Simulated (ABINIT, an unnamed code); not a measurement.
# AlAs (F-43m): third-order response

Which lines does AlAs (F-43m) show in Raman and infrared spectra?

Calculated with ABINIT 10.8.3; DFT LDA, scalar-relativistic, plane waves, PseudoDojo norm-conserving pseudopotentials.

## (1) The structure

It takes space group F-43m (No. 216, cubic). Conventional cell: a = 5.624 Å, b = 5.624 Å, c = 5.624 Å, α = 90.00°, β = 90.00°, γ = 90.00°. Nearest to Al lie 4 As at 2.44 Å. Nearest to As lie 4 Al at 2.44 Å. Farther neighbours are not listed.

Structure file:

```cif
data_structure
_symmetry_space_group_name_H-M 'P 1'
_symmetry_Int_Tables_number 1
_cell_length_a 3.9767
_cell_length_b 3.9767
_cell_length_c 3.9767
_cell_angle_alpha 60.000
_cell_angle_beta 60.000
_cell_angle_gamma 60.000
_cell_volume 44.47
loop_
_atom_site_label
_atom_site_type_symbol
_atom_site_fract_x
_atom_site_fract_y
_atom_site_fract_z
_atom_site_occupancy
Al1 Al 0.00000 0.00000 0.00000 1
As2 As 0.25000 0.25000 0.25000 1
```

## (2) Relaxation

The harmonic expansion starts where the forces on the atoms vanish, and stress shifts the frequencies, so cell and atoms are relaxed with tight thresholds.

The starting cell comes from a relaxation made beforehand in the unnamed code (LDA, PseudoDojo NC).

The input, relax.abi:

```
# relaxation
ionmov 2
optcell 2
ecutsm 0.5
dilatmx 1.08
ntime 40
tolmxf 1.0d-05
tolvrs 1.0d-14
prtwf 0
prtden 0
chksymtnons 0

# basis, mesh and filling
ecut 34.0
ngkpt 8 8 8
nshiftk 1
shiftk 0.0 0.0 0.0
istwfk *1
occopt 1
nband 9
nstep 100
diemac 9.0
prtebands 0
prtgsr 0

# cell and atoms
acell 3*1.0 Angstrom
rprim 
    0.0 2.811962448 2.811962448
    2.811962448 0.0 2.811962448
    2.811962448 2.811962448 0.0
ntypat 2
znucl 13 33
natom 2
typat 1 2
xred 
    0.0 0.0 0.0
    0.25 0.25 0.25
pp_dirpath "./pseudo"
pseudos "Al.upf, As.upf"
```

The run is started by

```sh
$ OMP_NUM_THREADS=1 mpirun -n 8 abinit relax.abi > relax.log
```

Numbers of over 12 decimals in the logs are rounded to 6 here.

relax.abo, the main output file:

```text
[banners, grids, parts of the stress and lines that vanish by symmetry left out]
- input  file    -> relax.abi
- output file    -> relax.abo
- root for input  files -> relaxi
[...]
Symmetries : space group F-4 3 m (#216); Bravais cF (face-center cubic)
[...]
mpw =        3600          nfft =       91125          nkpt =          29
[...]
== DATASET  1 ==================================================================
[...]
cutoff_energies: {ecut:  34.0, pawecutdg:  -1.0, }
[...]
ETOT  1  -103.77235063930    -1.038E+02 1.397E+00 2.558E+03
 ETOT  2  -107.65177615797    -3.879E+00 9.003E-02 5.748E+03
 ETOT  3  -108.22317277271    -5.714E-01 1.811E-01 1.153E+03
 ETOT  4  -108.34299617542    -1.198E-01 1.069E-03 1.744E+02
 ETOT  5  -108.36180335988    -1.881E-02 2.134E-04 1.435E+01
[...]
At SCF step   14       vres2   =  3.94E-15 < tolvrs=  1.00E-14 =>converged.
[...]
sigma(1 1)= -1.99397228E-06  sigma(3 2)=  0.00000000E+00
  sigma(2 2)= -1.99397228E-06  sigma(3 1)=  0.00000000E+00
  sigma(3 3)= -1.99397228E-06  sigma(2 1)=  0.00000000E+00
[...]
convergence: {deltae: -2.089E-12, res2:  3.938E-15, residm:  7.640E-18, diffor: null, }
etotal    :  -1.08363498E+02
[...]
ETOT  1  -108.36349719956    -1.084E+02 1.149E-09 1.444E-02
[...]
At SCF step    9       vres2   =  2.83E-16 < tolvrs=  1.00E-14 =>converged.
[...]
sigma(1 1)= -1.67314424E-06  sigma(3 2)=  0.00000000E+00
  sigma(2 2)= -1.67314424E-06  sigma(3 1)=  0.00000000E+00
  sigma(3 3)= -1.67314424E-06  sigma(2 1)=  0.00000000E+00
[...]
convergence: {deltae: -2.956E-12, res2:  2.826E-16, residm:  1.650E-20, diffor: null, }
etotal    :  -1.08363499E+02
[...]
ETOT  1  -108.36346078957    -1.084E+02 3.694E-09 3.939E-01
[...]
At SCF step    9       vres2   =  7.15E-15 < tolvrs=  1.00E-14 =>converged.
[...]
sigma(1 1)= -1.49386130E-07  sigma(3 2)=  0.00000000E+00
  sigma(2 2)= -1.49386130E-07  sigma(3 1)=  0.00000000E+00
  sigma(3 3)= -1.49386130E-07  sigma(2 1)=  0.00000000E+00
[...]
convergence: {deltae: -6.551E-12, res2:  7.146E-15, residm:  3.858E-19, diffor: null, }
etotal    :  -1.08363499E+02
[...]
ETOT  1  -108.36349845682    -1.084E+02 8.484E-10 3.791E-03
[...]
At SCF step    8       vres2   =  3.40E-15 < tolvrs=  1.00E-14 =>converged.
[...]
sigma(1 1)= -1.62179725E-07  sigma(3 2)=  0.00000000E+00
  sigma(2 2)= -1.62179725E-07  sigma(3 1)=  0.00000000E+00
  sigma(3 3)= -1.62179725E-07  sigma(2 1)=  0.00000000E+00
[...]
convergence: {deltae:  6.679E-12, res2:  3.398E-15, residm:  1.476E-19, diffor: null, }
etotal    :  -1.08363499E+02
[...]
ETOT  1  -108.36343989812    -1.084E+02 3.243E-05 6.072E-01
[...]
At SCF step   10       vres2   =  1.08E-16 < tolvrs=  1.00E-14 =>converged.
[...]
sigma(1 1)= -1.90404333E-06  sigma(3 2)=  0.00000000E+00
  sigma(2 2)= -1.90404333E-06  sigma(3 1)=  0.00000000E+00
  sigma(3 3)= -1.90404333E-06  sigma(2 1)=  0.00000000E+00
[...]
convergence: {deltae:  5.343E-12, res2:  1.078E-16, residm:  1.560E-20, diffor: null, }
etotal    :  -1.08363499E+02
[...]
ETOT  1  -108.36342861203    -1.084E+02 4.385E-09 7.272E-01
[...]
At SCF step   10       vres2   =  1.40E-16 < tolvrs=  1.00E-14 =>converged.
[...]
sigma(1 1)= -1.19136569E-07  sigma(3 2)=  0.00000000E+00
  sigma(2 2)= -1.19136569E-07  sigma(3 1)=  0.00000000E+00
  sigma(3 3)= -1.19136569E-07  sigma(2 1)=  0.00000000E+00
[...]
convergence: {deltae:  6.267E-12, res2:  1.396E-16, residm:  1.510E-20, diffor: null, }
etotal    :  -1.08363499E+02
[...]
ETOT  1  -108.36349851655    -1.084E+02 2.897E-10 3.245E-03
[...]
ETOT  7  -108.36349883005    -3.908E-12 3.241E-18 5.783E-13
 ETOT  8  -108.36349883006    -5.485E-12 1.253E-19 2.835E-15
 At SCF step    8       vres2   =  2.84E-15 < tolvrs=  1.00E-14 =>converged.
[...]
sigma(1 1)= -4.21901692E-08  sigma(3 2)=  0.00000000E+00
  sigma(2 2)= -4.21901692E-08  sigma(3 1)=  0.00000000E+00
  sigma(3 3)= -4.21901692E-08  sigma(2 1)=  0.00000000E+00
[...]
convergence: {deltae: -5.485E-12, res2:  2.835E-15, residm:  1.253E-19, diffor: null, }
etotal    :  -1.08363499E+02
[...]
At Broyd/MD step   7, gradients are converged :
[...]
sigma(1 1)= -4.21901692E-08  sigma(3 2)=  0.00000000E+00
  sigma(2 2)= -4.21901692E-08  sigma(3 1)=  0.00000000E+00
  sigma(3 3)= -4.21901692E-08  sigma(2 1)=  0.00000000E+00
[...]
- sigma(1 1)= -1.24127763E-03  sigma(3 2)=  0.00000000E+00
- sigma(2 2)= -1.24127763E-03  sigma(3 1)=  0.00000000E+00
- sigma(3 3)= -1.24127763E-03  sigma(2 1)=  0.00000000E+00
[...]
fcart     -0.0000000000E+00 -0.0000000000E+00 -0.0000000000E+00
           strten     -4.2190169195E-08 -4.2190169198E-08 -4.2190169194E-08
================================================================================

[key lines of the parts left out:]
pressure_GPa:   1.2413E-03
Total energy (etotal) [Ha]= -1.08363498830057E+02
```

Elapsed: 34 s, on 8 MPI ranks of Arm Neoverse V2, shared host.

Little changed from the start: no atom moved by 0.005 Å and no cell edge by 0.1 %.

Numbers from this step:

* volume per atom: 22.27 Å³
* pressure: 0.001241 GPa

## (3) Self-consistent run for the response

First-order wavefunctions inherit every error of the ground state, hence the very tight tolvrs.

The input, gs.abi:

```
# ground state
tolvrs 1.0d-16
prtden 1
prtwf 1

# basis, mesh and filling
ecut 34.0
ngkpt 8 8 8
nshiftk 1
shiftk 0.0 0.0 0.0
istwfk *1
occopt 1
nband 9
nstep 100
diemac 9.0
prtebands 0
prtgsr 0

# cell and atoms
acell 3*1.0 Angstrom
rprim 
    0.0 2.813276539 2.813276539
    2.813276539 0.0 2.813276539
    2.813276539 2.813276539 0.0
ntypat 2
znucl 13 33
natom 2
typat 1 2
xred 
    0.0 0.0 0.0
    0.25 0.25 0.25
pp_dirpath "./pseudo"
pseudos "Al.upf, As.upf"
```

The run is started by

```sh
$ OMP_NUM_THREADS=1 mpirun -n 8 abinit gs.abi > gs.log
```

gs.abo, the main output file:

```text
[banners, grids, parts of the stress and lines that vanish by symmetry left out]
- input  file    -> gs.abi
- output file    -> gs.abo
- root for input  files -> gsi
[...]
Symmetries : space group F-4 3 m (#216); Bravais cF (face-center cubic)
[...]
mpw =        2874          nfft =       64000          nkpt =          29
[...]
== DATASET  1 ==================================================================
[...]
cutoff_energies: {ecut:  34.0, pawecutdg:  -1.0, }
[...]
ETOT  1  -103.75065662898    -1.038E+02 1.483E+00 1.823E+03
 ETOT  2  -107.63533397998    -3.885E+00 1.501E-01 4.176E+03
 ETOT  3  -108.22428113108    -5.889E-01 5.407E-03 8.289E+02
 ETOT  4  -108.34241404430    -1.181E-01 3.051E-04 1.336E+02
 ETOT  5  -108.36346092344    -2.105E-02 2.152E-04 6.991E+00
[...]
ETOT 14  -108.36466500273     6.295E-12 4.141E-18 7.804E-16
 ETOT 15  -108.36466500273    -1.705E-13 6.408E-19 7.370E-18
 At SCF step   15       vres2   =  7.37E-18 < tolvrs=  1.00E-16 =>converged.
[...]
sigma(1 1)=  3.58327793E-04  sigma(3 2)=  0.00000000E+00
  sigma(2 2)=  3.58327793E-04  sigma(3 1)=  0.00000000E+00
  sigma(3 3)=  3.58327793E-04  sigma(2 1)=  0.00000000E+00
[...]
convergence: {deltae: -1.705E-13, res2:  7.370E-18, residm:  6.408E-19, diffor: null, }
etotal    :  -1.08364665E+02
[...]
sigma(1 1)=  3.58327793E-04  sigma(3 2)=  0.00000000E+00
  sigma(2 2)=  3.58327793E-04  sigma(3 1)=  0.00000000E+00
  sigma(3 3)=  3.58327793E-04  sigma(2 1)=  0.00000000E+00
[...]
- sigma(1 1)=  1.05423676E+01  sigma(3 2)=  0.00000000E+00
- sigma(2 2)=  1.05423676E+01  sigma(3 1)=  0.00000000E+00
- sigma(3 3)=  1.05423676E+01  sigma(2 1)=  0.00000000E+00
[...]
fcart     -1.9784627523E-31 -1.9784627523E-31  5.9353882570E-31
           strten      3.5832779276E-04  3.5832779276E-04  3.5832779276E-04
================================================================================

[key lines of the parts left out:]
pressure_GPa:  -1.0542E+01
```

The job ended after 6.5 s (8 MPI ranks; 50 s of CPU time).

Numbers from this step:

| Quantity | Value |
| --- | --- |
| pressure | -10.54 GPa |

The cell stands at -11 GPa: the relaxation ran with a smoothed cutoff, and the difference is a stress of the finite basis. A stress of this size shows a cutoff too low for these files.

## (4) The gap at rest

Empty bands on the ground state's density check that the gap assumed so far is there in this cell.

The input, gap.abi:

```
# empty bands on the ground state's density
iscf -2
getden_filepath "gso_DEN"
tolwfr 1.0d-12
nbdbuf 2
prtwf 0

# basis, mesh and filling
ecut 34.0
ngkpt 8 8 8
nshiftk 1
shiftk 0.0 0.0 0.0
istwfk *1
occopt 1
nband 13
nstep 100
diemac 9.0
prtebands 0
prtgsr 0

# cell and atoms
acell 3*1.0 Angstrom
rprim 
    0.0 2.813276539 2.813276539
    2.813276539 0.0 2.813276539
    2.813276539 2.813276539 0.0
ntypat 2
znucl 13 33
natom 2
typat 1 2
xred 
    0.0 0.0 0.0
    0.25 0.25 0.25
pp_dirpath "./pseudo"
pseudos "Al.upf, As.upf"
```

The run is started by

```sh
$ OMP_NUM_THREADS=1 mpirun -n 8 abinit gap.abi > gap.log
```

gap.abo, the main output file:

```text
[banners, grids, parts of the stress and lines that vanish by symmetry left out]
- input  file    -> gap.abi
- output file    -> gap.abo
- root for input  files -> gapi
[...]
Symmetries : space group F-4 3 m (#216); Bravais cF (face-center cubic)
[...]
mpw =        2874          nfft =       64000          nkpt =          29
[...]
== DATASET  1 ==================================================================
[...]
cutoff_energies: {ecut:  34.0, pawecutdg:  -1.0, }
[...]
-outvars: echo values of variables after computation
            acell      1.8897261259E+00  1.8897261259E+00  1.8897261259E+00 Bohr
================================================================================
```

It took 4.5 s on 8 MPI ranks.

This step gave:

| Property | Result |
| --- | --- |
| gap on the k-mesh | 1.326 eV |

In this cell the gap on the mesh is 1.3 eV, indirect (smallest direct 2.0 eV), so fixed occupations hold.

## (5) Zone-centre response

The derivative of the wavefunctions by k comes first, since the response to a field is built on it; then the field and the displacements that symmetry doesn't supply are solved at q = 0. By the 2n+1 theorem the first-order wavefunctions also give third derivatives: Raman tensors and the non-linear susceptibility.

It reads the wavefunctions written in step 3.

The input, dfpt_gamma.abi:

```
ndtset 3

# common to the responses
getwfk_filepath "gso_WFK"
kptopt 2
nqpt 1
qpt 0.0 0.0 0.0
asr 0
chneut 0

# d/dk
rfelfd1 2
rfdir1 1 1 1
iscf1 -3
tolwfr1 1.0d-20

# displacements, field
rfphon2 1
rfatpol2 1 2
rfdir2 1 1 1
rfelfd2 3
getddk2 1
tolvrs2 1.0d-10
prepanl2 1
prtden2 1

# third order
optdriver3 5
getden_filepath3 "gso_DEN"
get1den3 2
get1wf3 2
getddk3 1
d3e_pert1_elfd3 1
d3e_pert1_phon3 1
d3e_pert1_atpol3 1 2
d3e_pert1_dir3 1 1 1
d3e_pert2_elfd3 1
d3e_pert2_dir3 1 1 1
d3e_pert3_elfd3 1
d3e_pert3_dir3 1 1 1
usepead3 1
tolvrs3 1.0d-10

# basis, mesh and filling
ecut 34.0
ngkpt 8 8 8
nshiftk 1
shiftk 0.0 0.0 0.0
istwfk *1
occopt 1
nband 9
nstep 100
diemac 9.0
prtebands 0
prtgsr 0

# cell and atoms
acell 3*1.0 Angstrom
rprim 
    0.0 2.813276539 2.813276539
    2.813276539 0.0 2.813276539
    2.813276539 2.813276539 0.0
ntypat 2
znucl 13 33
natom 2
typat 1 2
xred 
    0.0 0.0 0.0
    0.25 0.25 0.25
pp_dirpath "./pseudo"
pseudos "Al.upf, As.upf"
```

The run is started by

```sh
$ OMP_NUM_THREADS=1 mpirun -n 8 abinit dfpt_gamma.abi > dfpt_gamma.log
```

dfpt_gamma.abo, the main output file:

```text
[banners, grids, parts of the stress and lines that vanish by symmetry left out]
- input  file    -> dfpt_gamma.abi
- output file    -> dfpt_gamma.abo
- root for input  files -> dfpt_gammai
[...]
DATASET    1 : space group F-4 3 m (#216); Bravais cF (face-center cubic)
[...]
nfft =       64000          nkpt =         260
[...]
DATASET    2 : space group F-4 3 m (#216); Bravais cF (face-center cubic)
[...]
nfft =       64000          nkpt =         260
[...]
DATASET    3 : space group F-4 3 m (#216); Bravais cF (face-center cubic)
[...]
mpw =        2874          nfft =       64000          nkpt =         260
[...]
== DATASET  1 ==================================================================
[...]
cutoff_energies: {ecut:  34.0, pawecutdg:  -1.0, }
[...]
- 33.00000  15.00000  180309                  znucl, zion, pspdat
[...]
Perturbation : derivative vs k along direction   1
[...]
-ETOT  1  -43.043673095046     -4.304E+01 4.797E-01 0.000E+00
 ETOT  2  -43.091885862802     -4.821E-02 2.234E-02 0.000E+00
 ETOT  3  -43.092196496699     -3.106E-04 1.541E-03 0.000E+00
 ETOT  4  -43.092203213742     -6.717E-06 5.306E-05 0.000E+00
 ETOT  5  -43.092203462802     -2.491E-07 3.755E-06 0.000E+00
[...]
At SCF step   17   max residual=  9.99E-21 < tolwfr=  1.00E-20 =>converged.
[...]
Perturbation : derivative vs k along direction   2
[...]
-ETOT  1  -43.043822853761     -4.304E+01 4.982E-01 0.000E+00
[...]
At SCF step   17   max residual=  9.99E-21 < tolwfr=  1.00E-20 =>converged.
[...]
Perturbation : derivative vs k along direction   3
[...]
-ETOT  1  -43.043673045418     -4.304E+01 4.797E-01 0.000E+00
[...]
At SCF step   17   max residual=  9.99E-21 < tolwfr=  1.00E-20 =>converged.
[...]
1        1       1.8586428800   -0.0000000000
     1        2       0.9293214400   -0.0000000000
     1        3       0.9293214400   -0.0000000000
     2        1       0.9293214400   -0.0000000000
     2        2       1.8586428800   -0.0000000000
     2        3       0.9293214400    0.0000000000
     3        1       0.9293214400   -0.0000000000
     3        2       0.9293214400    0.0000000000
     3        3       1.8586428800   -0.0000000000
[...]
== DATASET  2 ==================================================================
[...]
cutoff_energies: {ecut:  34.0, pawecutdg:  -1.0, }
[...]
Perturbation : displacement of atom   1   along direction   1
[...]
-ETOT  1   5.503347     -3.167E+01 2.715E-01 1.017E+02
[...]
At SCF step   10       vres2   =  1.97E-12 < tolvrs=  1.00E-10 =>converged.
[...]
Perturbation : displacement of atom   2   along direction   1
[...]
-ETOT  1   17.148843671802     -5.331E+04 4.346E+01 6.633E+02
[...]
At SCF step   11       vres2   =  2.55E-12 < tolvrs=  1.00E-10 =>converged.
[...]
Perturbation : homogeneous electric field along direction   1
[...]
-ETOT  1  -212.60875680820     -2.126E+02 4.432E+01 4.430E+04
[...]
At SCF step   11       vres2   =  8.39E-11 < tolvrs=  1.00E-10 =>converged.
[...]
Perturbation : homogeneous electric field along direction   2
[...]
-ETOT  1  -212.62091772175     -2.126E+02 4.693E+01 4.429E+04
[...]
At SCF step   11       vres2   =  3.23E-11 < tolvrs=  1.00E-10 =>converged.
[...]
Perturbation : homogeneous electric field along direction   3
[...]
-ETOT  1  -212.60873295060     -2.126E+02 4.432E+01 4.430E+04
[...]
ETOT 10  -224.56603948463     -2.359E-11 2.419E-10 4.203E-10
 ETOT 11  -224.56603948463     -1.791E-12 1.131E-11 5.020E-11
 At SCF step   11       vres2   =  5.02E-11 < tolvrs=  1.00E-10 =>converged.
[...]
Dielectric tensor, in cartesian coordinates,
[...]
1    4   1    4         9.9637896490        -0.0000000000
   1    4   2    4        -0.0000000000        -0.0000000000
   1    4   3    4        -0.0000000000        -0.0000000000
   2    4   1    4        -0.0000000000        -0.0000000000
   2    4   2    4         9.9637896490        -0.0000000000
   2    4   3    4        -0.0000000000        -0.0000000000
   3    4   1    4        -0.0000000000        -0.0000000000
   3    4   2    4        -0.0000000000        -0.0000000000
   3    4   3    4         9.9637896490        -0.0000000000
  Effective charges, in cartesian coordinates,
[...]
1    1   1    4         2.1161217013         0.0000000000
   2    1   1    4         0.0000000000         0.0000000000
   3    1   1    4        -0.0000000000         0.0000000000
   1    2   1    4        -2.1983439237         0.0000000000
   2    2   1    4         0.0000000000         0.0000000000
[...]
Effective charges, in cartesian coordinates,
[...]
2    4   1    2         0.0000000000         0.0000000000
   3    4   1    2         0.0000000000         0.0000000000
   1    4   2    2        -0.0000000000         0.0000000000
   2    4   2    2        -2.1983436093         0.0000000000
   3    4   2    2        -0.0000000000         0.0000000000
   1    4   3    2         0.0000000000         0.0000000000
   2    4   3    2         0.0000000000         0.0000000000
   3    4   3    2        -2.1983436093         0.0000000000
  Phonon wavevector (reduced coordinates) :  0.00000  0.00000  0.00000
 Phonon energies in Hartree :
[...]
Phonon frequencies in cm-1    :
-  1.438842E+00  1.438842E+00  1.438842E+00  3.584089E+02  3.584089E+02
-  3.584089E+02
  Phonon at Gamma, with non-analyticity in the
[...]
Phonon energies in Hartree :
[...]
Phonon frequencies in cm-1    :
-  1.438842E+00  1.438842E+00  2.863544E+00  3.584089E+02  3.584089E+02
-  3.924405E+02
  Phonon at Gamma, with non-analyticity in the
[...]
Phonon energies in Hartree :
[...]
Phonon frequencies in cm-1    :
-  1.438842E+00  1.438842E+00  2.863544E+00  3.584089E+02  3.584089E+02
-  3.924405E+02
  Phonon at Gamma, with non-analyticity in the
[...]
Phonon energies in Hartree :
[...]
Phonon frequencies in cm-1    :
-  1.438842E+00  1.438842E+00  2.863544E+00  3.584089E+02  3.584089E+02
-  3.924405E+02
[...]
== DATASET  3 ==================================================================
[...]
cutoff_energies: {ecut:  34.0, pawecutdg:  -1.0, }
[...]
j1 : displacement of atom   1 along direction   1
[...]
j1 : displacement of atom   2 along direction   1
[...]
j2 : displacement of atom   1 along direction   1
[...]
j2 : displacement of atom   2 along direction   1
[...]
j2 : displacement of atom   1 along direction   1
[...]
j2 : displacement of atom   2 along direction   1
[...]
1          1       -0.000000001        0.000000000        0.000000000
[...]
1          2        0.000000001       -0.000000001       -0.114644419
[...]
1          3       -0.000000001       -0.114644419       -0.000000001
[...]
2          1        0.000000001        0.000000000        0.000000000
[...]
2          2       -0.000000001        0.000000001        0.110726503
[...]
2          3        0.000000001        0.110726503        0.000000001
[...]
strten2     0.0000000000E+00  0.0000000000E+00  0.0000000000E+00
           strten3     0.0000000000E+00  0.0000000000E+00  0.0000000000E+00
================================================================================
```

It took 4.1 min on 8 MPI ranks.

This step gave:

```yaml
miss_of_the_charge_sum_rule: 0.08222 e
largest_acoustic_frequency_at_the_zone_centre_before_the_sum_rule: 1.44 cm⁻¹
highest_optical_zone_centre_mode_no_lo_to_term: 358.4 cm⁻¹
lowest_optical_zone_centre_mode: 358.4 cm⁻¹
mean_high_frequency_dielectric_constant: 9.964
largest_born_charge_in_size_third_of_the_trace: 2.198 e
```

Born charge (rows field, columns displacement), before the sum rule (e), principal values of the symmetric part by kind of site:

```tsv
atom	atoms with these values	low	middle	high	mean
Al1	1	2.12	2.12	2.12	2.12
As2	1	-2.20	-2.20	-2.20	-2.20
```

In full for Al1:

```
2.12 0.00 0.00
0.00 2.12 0.00
0.00 0.00 2.12
```

High-frequency dielectric tensor:

```
9.96 0.00 0.00
0.00 9.96 0.00
0.00 0.00 9.96
```

The acoustic modes at Γ come out as far as 1.4 cm⁻¹ from zero, where they should vanish, a small numerical error; the Born charges miss their sum rule by 0.082 e, too much: mesh or cutoff is short for the field response.

(Continued in part 2 of 3.)

[Host names and launcher messages were left out of these logs when they were recorded.]

[Logs are printed without paths, hosts, clocks, repeated set-up lines and the standing remarks that a program may print on its own settings, such as how far it seeks lower states.]

[Hosts, paths, dates, database ids (printed as entryN), source tags and the programs' standing remarks are cut or masked in the printed files.]
